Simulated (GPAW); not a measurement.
# Energy-loss spectra of AlN at finite momentum

What would EELS show for AlN at finite q?

Calculated with GPAW 26.7.0; DFT, PBE, plane-wave PAW (GPAW data sets), scalar-relativistic, RPA, finite momentum transfer.

Most raw output is cut from this account.

## 1. Starting point

Symmetry: F-43m, No. 216, cubic system. Conventional cell: a = 4.368 Å, b = 4.368 Å, c = 4.368 Å, α = 90.00°, β = 90.00°, γ = 90.00°. Al has 4 N at 1.89 Å nearest. Nearest to N lie 4 Al at 1.89 Å. Farther neighbours and most contacts between anions are not listed.

## 2. Ground state

First the ground state: is it a metal or has it a gap?

This step: DFT, PBE, plane-wave PAW (GPAW data sets), scalar-relativistic, ground state (GPAW 26.7.0).

The input, gs.py:

```python
from ase import Atoms
from ase.dft.bandgap import bandgap
from gpaw import GPAW, PW, FermiDirac

atoms = Atoms(['Al', 'N'],
              cell=[[0.000000000000, 2.183993559600, 2.183993559600],
                    [2.183993559600, 0.000000000000, 2.183993559600],
                    [2.183993559600, 2.183993559600, 0.000000000000]],
              scaled_positions=[[0.000000000000, 0.000000000000, 0.000000000000],
                                [0.250000000000, 0.250000000000, 0.250000000000]],
              pbc=[True, True, True])
atoms.calc = GPAW(mode=PW(500), xc='PBE', kpts={'size': (9, 9, 9), 'gamma': True},
                  occupations=FermiDirac(0.05), maxiter=150, txt='gs.txt')
print('energy (eV)', atoms.get_potential_energy())
print('Fermi level (eV)', atoms.calc.get_fermi_level())
print('valence electrons', atoms.calc.get_number_of_electrons())
print('gap (eV)', bandgap(atoms.calc, output=None)[0])
print('direct gap (eV)', bandgap(atoms.calc, direct=True, output=None)[0])
atoms.calc.write('gs.gpw')
```

On the command line:

```sh
$ OMP_NUM_THREADS=1 python gs.py
```

Run time: 3 s. Hardware: 1 thread of Arm Neoverse V2, shared host; peak memory 0.12 GiB.

Numbers from this step:

| Quantity | Value |
| --- | --- |
| energy | -14.21 eV |
| Fermi energy | 6.986 eV |
| gap on the k-mesh | 3.463 eV |
| direct gap on the mesh | 4.111 eV |
| electrons | 8 |

There is a gap, 3.46 eV on this mesh (points off the mesh can give less).

## 3. Bands for the response

At the fixed density, many empty bands are solved on the mesh of the response, since the spectrum sums over them.

This step: DFT, PBE, plane-wave PAW (GPAW data sets), scalar-relativistic, bands at fixed density (GPAW 26.7.0).

The input, nscf.py:

```python
from ase.dft.bandgap import bandgap
from gpaw import GPAW, FermiDirac

calc = GPAW('gs.gpw').fixed_density(kpts={'size': (14, 14, 14), 'gamma': True}, nbands=23, convergence={'bands': 17},
                                    occupations=FermiDirac(0.001), txt='nscf.txt')
print('gap (eV)', bandgap(calc, output=None)[0])
print('direct gap (eV)', bandgap(calc, direct=True, output=None)[0])
print('top band over the Fermi level (eV)', min(calc.get_eigenvalues(kpt=k)[16] for k in range(len(calc.get_ibz_k_points()))) - calc.get_fermi_level())
calc.write('full.gpw', mode='all')
```

On the command line:

```sh
$ OMP_NUM_THREADS=1 python nscf.py
```

It took 12 s on 1 thread; peak memory 0.16 GiB.

This step gave:

```
gap on the k-mesh : 3.278 eV
```

## 4. Loss at finite momentum

The inverse dielectric function at finite momentum is what electrons and inelastic X-rays measure.

This step: DFT, PBE, plane-wave PAW (GPAW data sets), scalar-relativistic, RPA, finite momentum transfer (GPAW 26.7.0).

The input, eels.py:

```python
import numpy as np
from gpaw.response.df import DielectricFunction

df = DielectricFunction('full.gpw', frequencies={'type': 'nonlinear', 'domega0': 0.03, 'omega2': 8},
                        ecut=60,
                        eta=0.1,
                        nbands=17,
                        txt='df.txt')
for i, q_c in enumerate([[0.0714285714, 0.0000000000, 0.0000000000], [0.2857142857, 0.0000000000, 0.0000000000], [0.5000000000, 0.0000000000, 0.0000000000]]):
    df.get_eels_spectrum(xc='RPA', q_c=np.array(q_c), filename=f'eels_{i}.csv')
```

On the command line:

```sh
$ OMP_NUM_THREADS=1 python eels.py
```

Wall time 8.8 s (1 thread); peak memory 0.2 GiB.

This step gave:

* centre of weight of the strongest loss peak in the window: 21.72 eV

The loss function −Im 1/ε(q,E) has structure finer than the step of the table below, so its rows give means over 1 eV, whole bins alone (the curve runs from 0 to 29.9 eV). Peaks (eV: height): q = 0.18 Å⁻¹ 21.6: 3.10, 25.3: 1.40; q = 0.71 Å⁻¹ 23.0: 1.92, 25.6: 1.31; q = 1.25 Å⁻¹ 11.9: 0.267, 17.5: 0.681, 22.2: 1.09, 26.3: 0.907, 29.3: 1.13.

The momentum lies along (-0.58, 0.58, 0.58); shown as far as the bands summed reach, 30 eV. Table of loss function −Im 1/ε(q,E) by energy loss; means over each step:

| energy loss (eV) | q = 0.18 Å⁻¹ | q = 0.71 Å⁻¹ | q = 1.25 Å⁻¹ |
| --- | --- | --- | --- |
| 1 | 5.3e-4 | 3.9e-4 | 2.6e-4 |
| 2 | 0.00113 | 8.1e-4 | 5.4e-4 |
| 3 | 0.00196 | 0.00131 | 8.7e-4 |
| 4 | 0.00502 | 0.00207 | 0.00172 |
| 5 | 0.0262 | 0.00608 | 0.00443 |
| 6 | 0.0574 | 0.0182 | 0.00865 |
| 7 | 0.0887 | 0.0517 | 0.0150 |
| 8 | 0.148 | 0.0847 | 0.0310 |
| 9 | 0.237 | 0.139 | 0.0491 |
| 10 | 0.202 | 0.165 | 0.0904 |
| 11 | 0.211 | 0.199 | 0.153 |
| 12 | 0.230 | 0.227 | 0.240 |
| 13 | 0.220 | 0.190 | 0.153 |
| 14 | 0.282 | 0.231 | 0.165 |
| 15 | 0.301 | 0.308 | 0.260 |
| 16 | 0.377 | 0.466 | 0.407 |
| 17 | 0.546 | 0.568 | 0.544 |
| 18 | 0.725 | 0.667 | 0.645 |
| 19 | 1.17 | 1.01 | 0.587 |
| 20 | 1.95 | 1.37 | 0.644 |
| 21 | 2.59 | 1.63 | 0.838 |
| 22 | 2.80 | 1.83 | 1.02 |
| 23 | 2.37 | 1.80 | 0.948 |
| 24 | 1.26 | 1.28 | 0.700 |
| 25 | 1.21 | 1.14 | 0.718 |
| 26 | 1.21 | 1.20 | 0.858 |
| 27 | 0.798 | 1.01 | 0.791 |
| 28 | 0.696 | 0.840 | 0.812 |
| 29 | 0.629 | 0.801 | 0.960 |

## 5. Outcome

| Property | Result |
| --- | --- |
| centre of weight of the strongest loss peak in the window (loss at finite momentum, q = 0.18 per Å) | 21.7 eV |

**Reading.** At q = 0.18 Å⁻¹ the loss function has distinct maxima near 21.6 eV, 22.6 eV and 25.3 eV. Heights and fine structure depend on the k-mesh and the broadening typed. The window ends at 30 eV, and stronger loss can lie above it. Excitons are missing, and the PBE gap sets the onset of loss too low as a rule.

[Machine, clock and banner lines and Python warnings are left out of the logs.]

[Logs are printed without paths, hosts, clocks, repeated set-up lines and the standing remarks that a program may print on its own settings, such as how far it seeks lower states.]

[Hosts, paths, dates, database ids (printed as entryN), source tags and the programs' standing remarks are cut or masked in the printed files.]
